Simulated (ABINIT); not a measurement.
## SnS2 (I-42d): G0W0 with ABINIT, start to end

Wanted: ground state, empty states, screening and self-energy for SnS2 (I-42d).

Program: ABINIT 10.8.3. Level of theory: PBEsol and many-body steps on it, plane waves. Results are calculated unless marked as measured.

## 1. Set-up

Symmetry: I-42d, No. 122, tetragonal system. The conventional cell has a = 5.926 Å, b = 5.926 Å, c = 9.822 Å, α = 90.00°, β = 90.00°, γ = 90.00°. Nearest to Sn lie 4 S at 2.41 Å. Nearest to S lie 2 Sn at 2.41 Å. Farther neighbours and most contacts between anions are not listed.

As a file:

```cif
data_structure
_symmetry_space_group_name_H-M 'P 1'
_symmetry_Int_Tables_number 1
_cell_length_a 6.4561
_cell_length_b 6.4561
_cell_length_c 6.4561
_cell_angle_alpha 125.357
_cell_angle_beta 125.357
_cell_angle_gamma 80.948
_cell_volume 172.50
loop_
_atom_site_label
_atom_site_type_symbol
_atom_site_fract_x
_atom_site_fract_y
_atom_site_fract_z
_atom_site_occupancy
Sn1 Sn 0.75000 0.25000 0.50000 1
Sn2 Sn 0.00000 0.00000 0.00000 1
S3 S 0.87500 0.88026 0.50526 1
S4 S 0.11974 0.62500 0.99474 1
S5 S 0.37500 0.36974 0.49474 1
S6 S 0.63026 0.12500 0.00526 1
```

The cell and positions are those that the Materials Project relaxed with its own functionals (PBE, PBE+U or r2SCAN), kept fixed. This is not the form that SnS2 usually takes at ambient conditions.

## 2. Ground state

This step: ABINIT 10.8.3; DFT, PBEsol, plane waves, norm-conserving pseudopotentials.

The ground-state density comes first.

The input, run.abi:

```
acell 3*1.0 Angstrom
rprim 
  -2.963248524800 2.963248524800 4.911119357700
  2.963248524800 -2.963248524800 4.911119357700
  2.963248524800 2.963248524800 -4.911119357700
ntypat 2
znucl 50 16
natom 6
typat 1 1 2 2 2 2
xred 
  0.750000000000 0.250000000000 0.500000000000
  0.000000000000 0.000000000000 0.000000000000
  0.875000000000 0.880262000000 0.505262000000
  0.119738000000 0.625000000000 0.994738000000
  0.375000000000 0.369738000000 0.494738000000
  0.630262000000 0.125000000000 0.005262000000
pp_dirpath "pseudos"
pseudos "Sn.upf, S.upf"
ecut 38
ngkpt 4 4 4
nshiftk 1
shiftk 0 0 0
kptopt 1
chksymbreak 0
nband 41
occopt 1
tolvrs 1e-08
nstep 60
prtwf 0
optforces 0
optstress 0
indata_prefix "in"
outdata_prefix "out"
tmpdata_prefix "tmp"
```

Command:

```sh
$ OMP_NUM_THREADS=1 mpirun -n 4 abinit run.abi > log
```

Numbers of over 12 decimals in the logs are rounded to 6 here.

Log:

```text
.Version 10.8.3 of ABINIT. v10.8.2 released Aug 2026.

 Symmetries : space group I-4 2 d (#122); Bravais tI (body-center tetrag.)
================================================================================
 Values of the parameters that define the memory need of the present run
     intxc =       0    ionmov =       0      iscf =       7    lmnmax =       6
     lnmax =       6     mgfft =      72  mpssoang =       3    mqgrid =    3001
     natom =       6  nloc_mem =       1    nspden =       1   nspinor =       1
    nsppol =       1      nsym =       8    n1xccc =    2501    ntypat =       2
    occopt =       1   xclevel =       2
-    mband =          41        mffmem =           1         mkmem =           4
       mpw =       13038          nfft =      373248          nkpt =          13
================================================================================
  Rough estimation (10% accuracy) of disk space for files :
================================================================================

--------------------------------------------------------------------------------
------------- Echo of variables that govern the present computation ------------
--------------------------------------------------------------------------------
 -outvars: echo values of preprocessed input variables --------
            acell      1.8897261259E+00  1.8897261259E+00  1.8897261259E+00 Bohr

      chksymbreak           0
             ecut      3.80000000E+01 Hartree
-          fftalg         312

              ixc     -116133
              kpt      0.00000000E+00  0.00000000E+00  0.00000000E+00
                       2.50000000E-01  0.00000000E+00  0.00000000E+00
                       5.00000000E-01  0.00000000E+00  0.00000000E+00
                       2.50000000E-01  2.50000000E-01  0.00000000E+00
                       5.00000000E-01  2.50000000E-01  0.00000000E+00
                      -2.50000000E-01  2.50000000E-01  0.00000000E+00
                       5.00000000E-01  5.00000000E-01  0.00000000E+00
                       2.50000000E-01  2.50000000E-01  2.50000000E-01
                      -2.50000000E-01  2.50000000E-01  2.50000000E-01
                       5.00000000E-01  5.00000000E-01  2.50000000E-01
                      -2.50000000E-01  5.00000000E-01  2.50000000E-01
[...]
kptrlatt        4    0    0      0    4    0      0    0    4
          kptrlen      4.47978252E+01
P           mkmem           4
            natom           6
            nband          41
            ngfft          72      72      72
             nkpt          13
            nstep          60
             nsym           8
           ntypat           2
              occ      2.000000  2.000000  2.000000  2.000000  2.000000  2.000000
                       2.000000  2.000000  2.000000  2.000000  2.000000  2.000000
                       2.000000  2.000000  2.000000  2.000000  2.000000  2.000000
                       2.000000  2.000000  2.000000  2.000000  2.000000  2.000000
                       2.000000  2.000000  2.000000  2.000000  2.000000  2.000000
                       2.000000  2.000000  2.000000  2.000000  0.000000  0.000000
                       0.000000  0.000000  0.000000  0.000000  0.000000
        optforces           0
        optstress           0
            prtwf           0
            rprim     -2.9632485248E+00  2.9632485248E+00  4.9111193577E+00
[...]
spgroup         122

           tolvrs      1.00000000E-08

             xred      7.5000000000E-01  2.5000000000E-01  5.0000000000E-01
[...]
znucl       50.00000   16.00000

================================================================================

 chkinp: Checking input parameters for consistency.

================================================================================
== DATASET  1 ==================================================================
-   mpi_nproc: 4, omp_nthreads: 1 (-1 if OMP is not activated)

--- !DatasetInfo
iteration_state: {dtset: 1, }
dimensions: {natom: 6, nkpt: 13, mband: 41, nsppol: 1, nspinor: 1, nspden: 1, mpw: 13038, }
cutoff_energies: {ecut:  38.0, pawecutdg:  -1.0, }
electrons: {nelect:   6.80000000E+01, charge:   0.00000000E+00, occopt:   1.00000000E+00, tsmear:   1.00000000E-02, }

 Real(R)+Recip(G) space primitive vectors, cartesian coordinates (Bohr,Bohr^-1):
 R(1)= -5.5997282  5.5997282  9.2806706  G(1)=  0.0000000  0.0892900  0.0538754
 R(2)=  5.5997282 -5.5997282  9.2806706  G(2)=  0.0892900  0.0000000  0.0538754
 R(3)=  5.5997282  5.5997282 -9.2806706  G(3)=  0.0892900  0.0892900  0.0000000
 Unit cell volume ucvol=  1.1640543E+03 bohr^3
 Angles (23,13,12)=  1.25356509E+02  1.25356509E+02  8.09483622E+01 degrees

 getcut: wavevector=  0.0000  0.0000  0.0000  ngfft=  72  72  72
         ecut(hartree)=     38.000   => boxcut(ratio)=   2.12681

--- Pseudopotential description ------------------------------------------------
- Sn Generated using ONCVPSP code by D. R. Hamann
- 50.00000  22.00000  180301                  znucl, zion, pspdat
12 -116133 2 -1 1628                          pspcod,pspxc,lmax,lloc,mmax
     nproj     2     2     2
  pspatm : epsatm=   27.40034533
         --- l  ekb(1:nproj) -->
[...]
pspatm: atomic psp has been read  and splines computed

- S Generated using ONCVPSP code by D. R. Hamann
- 16.00000   6.00000  180301                  znucl, zion, pspdat
12 -116133 2 -1 1146                          pspcod,pspxc,lmax,lloc,mmax
     nproj     2     2     2
  pspatm : epsatm=    8.71840686
         --- l  ekb(1:nproj) -->
[...]
pspatm: atomic psp has been read  and splines computed

   6.09785363E+03                                ecore*ucvol(ha*bohr**3)
--------------------------------------------------------------------------------

_setup2: Arith. and geom. avg. npw (full set) are   13022.484   13022.480

================================================================================

--- !BeginCycle
iteration_state: {dtset: 1, }
solver: {iscf: 7, nstep: 60, nline: 4, wfoptalg: 0, }
tolerances: {tolvrs: 1.00E-08, }

     iter   Etot(hartree)      deltaE(h)  residm     vres2
 ETOT  1  -484.84289825483    -4.848E+02 3.910E-01 1.484E+03
 ETOT  2  -486.94601456535    -2.103E+00 9.852E-03 3.584E+02
 ETOT  3  -486.97241445040    -2.640E-02 3.249E-03 5.691E+00
 ETOT  4  -486.97263506480    -2.206E-04 2.730E-03 1.453E+00
 ETOT  5  -486.97270055021    -6.549E-05 1.707E-03 2.503E-01
 ETOT  6  -486.97271823393    -1.768E-05 8.339E-04 4.328E-02
 ETOT  7  -486.97271937570    -1.142E-06 3.960E-04 1.795E-03
 ETOT  8  -486.97271943387    -5.817E-08 4.461E-04 8.759E-05
 ETOT  9  -486.97271943671    -2.847E-09 1.203E-04 1.968E-06
 ETOT 10  -486.97271943677    -5.872E-11 1.595E-04 9.728E-08
 ETOT 11  -486.97271943675     2.461E-11 3.860E-05 2.941E-09

 At SCF step   11       vres2   =  2.94E-09 < tolvrs=  1.00E-08 =>converged.

--- !ResultsGS
iteration_state: {dtset: 1, }
comment   : Summary of ground state results
lattice_vectors:
- [ -5.5997282,   5.5997282,   9.2806706, ]
- [  5.5997282,  -5.5997282,   9.2806706, ]
- [  5.5997282,   5.5997282,  -9.2806706, ]
lattice_lengths: [  12.20019,   12.20019,   12.20019, ]
lattice_angles: [125.357, 125.357,  80.948, ] # degrees, (23, 13, 12)
lattice_volume:   1.1640543E+03
convergence: {deltae:  2.461E-11, res2:  2.941E-09, residm:  3.860E-05, diffor:  0.000E+00, }
etotal    :  -4.86972719E+02
entropy   :   0.00000000E+00
fermie    :   8.46196912E-02
cartesian_stress_tensor: null
pressure_GPa: null
xred      :
- [  7.5000E-01,   2.5000E-01,   5.0000E-01, Sn]
- [  0.0000E+00,   0.0000E+00,   0.0000E+00, Sn]
- [  8.7500E-01,   8.8026E-01,   5.0526E-01,  S]
- [  1.1974E-01,   6.2500E-01,   9.9474E-01,  S]
- [  3.7500E-01,   3.6974E-01,   4.9474E-01,  S]
- [  6.3026E-01,   1.2500E-01,   5.2620E-03,  S]
cartesian_forces: null
force_length_stats: {min: null, max: null, mean: null, }

 Integrated electronic density in atomic spheres:
 ------------------------------------------------
 Atom  Sphere_radius  Integrated_density
[...]
================================================================================

 ----iterations are completed or convergence reached----

 Mean square residual over all n,k,spin=   24.160E-08; max=  38.605E-06
 reduced coordinates (array xred) for    6 atoms
[...]
0.000000000000      0.000000000000      0.000000000000
       0.875000000000      0.880262000000      0.505262000000
       0.119738000000      0.625000000000      0.994738000000
       0.375000000000      0.369738000000      0.494738000000
       0.630262000000      0.125000000000      0.005262000000
 rms dE/dt=  0.0000E+00; max dE/dt=  0.0000E+00; dE/dt below (all hartree)
    1       0.000000000000      0.000000000000      0.000000000000
    2       0.000000000000      0.000000000000      0.000000000000
    3       0.000000000000      0.000000000000      0.000000000000
    4       0.000000000000      0.000000000000      0.000000000000
    5       0.000000000000      0.000000000000      0.000000000000
    6       0.000000000000      0.000000000000      0.000000000000

 cartesian coordinates (angstrom) at end:
    1      0.000000     2.963249     2.455560
    2      0.000000     0.000000     0.000000
    3      1.512809     1.481624     6.138899
    4      4.444873     1.450439    -1.227780
    5      1.450439     1.481624     1.227780
    6     -1.481624     1.512809     3.683340
 length scales=  1.889726125908  1.889726125908  1.889726125908 bohr
              =  1.000000000000  1.000000000000  1.000000000000 angstroms
 prteigrs : about to open file out_EIG
 Fermi (or HOMO) energy (hartree) =   0.08462   Average Vxc (hartree)=  -0.32227
 Eigenvalues (hartree) for nkpt=  13  k points:
 kpt#   1, nband= 41, wtk=  0.01563, kpt=  0.0000  0.0000  0.0000 (reduced coord)
  -4.64942   -4.64941   -3.02623   -3.02622   -3.02574   -3.02574   -3.02574   -3.02574
  -0.68779   -0.68683   -0.68683   -0.68588   -0.68472   -0.68472   -0.68322   -0.68300
  -0.68237   -0.68231   -0.39585   -0.33138   -0.33138   -0.31968   -0.18790   -0.08483
  -0.05494   -0.05494   -0.02584   -0.01553    0.03241    0.03241    0.03404    0.07490
   0.07490    0.08462    0.15271    0.19576    0.20403    0.27475    0.27475    0.30905
   0.33083
 prteigrs : prtvol=0 or 1, do not print more k-points.

--- !EnergyTerms
iteration_state     : {dtset: 1, }
comment             : Components of total free energy in Hartree
kinetic             :  1.69339988723981E+02
hartree             :  2.08503996571677E+02
xc                  : -6.61568366795955E+01
Ewald energy        : -2.07702203160703E+02
psp_core            :  5.23846153496895E+00
local_psp           : -5.89697021030347E+02
non_local_psp       : -6.49910539672837E+00
total_energy        : -4.86972719436748E+02
total_energy_eV     : -1.32512027598491E+04
band_energy         : -7.15305144190087E+01

== END DATASET(S) ==============================================================
================================================================================

 -outvars: echo values of variables after computation  --------
           etotal     -4.8697271944E+02
            nband          41
             nkpt          13
          spgroup         122
 [... the other variables as echoed above ...]

 Calculation completed.
```

Elapsed: 2.3 min, on 4 MPI ranks of Arm Neoverse V1, shared host; peak memory 0.78 GiB.

Numbers from this step:

| Item | Value |
| --- | --- |
| total energy | -13251.2028 eV |
| gap | 1.853 eV |
| k of the valence top | 0, 0, 0 |
| k of the conduction bottom | 0, 0, 0 |
| least direct gap | 1.853 eV |

The gap is direct, at Γ.

(Part 1 of 3 ends here.)

[Paths, hosts, dates, memory and timing lines, banners, echoed tables and standing remarks are left out of the program output.]

[Logs are printed without paths, hosts, clocks, repeated set-up lines and the standing remarks that a program may print on its own settings, such as how far it seeks lower states.]

[Runs of the session that timed out or met a known fault of the program may be left out.]

[Hosts, paths, dates, database ids (printed as entryN), source tags and the programs' standing remarks are cut or masked in the printed files.]

[G0W0 gaps are taken among the corrected bands and points alone; a level outside them can change the order at an edge.]

[Where the unnamed code stands beside ABINIT at settings called matched, ABINIT's density can come from a denser mesh and the files from another edition; pairs whose starting gaps differed by over 0.03 eV were left out, so agreement reads better than it is.]
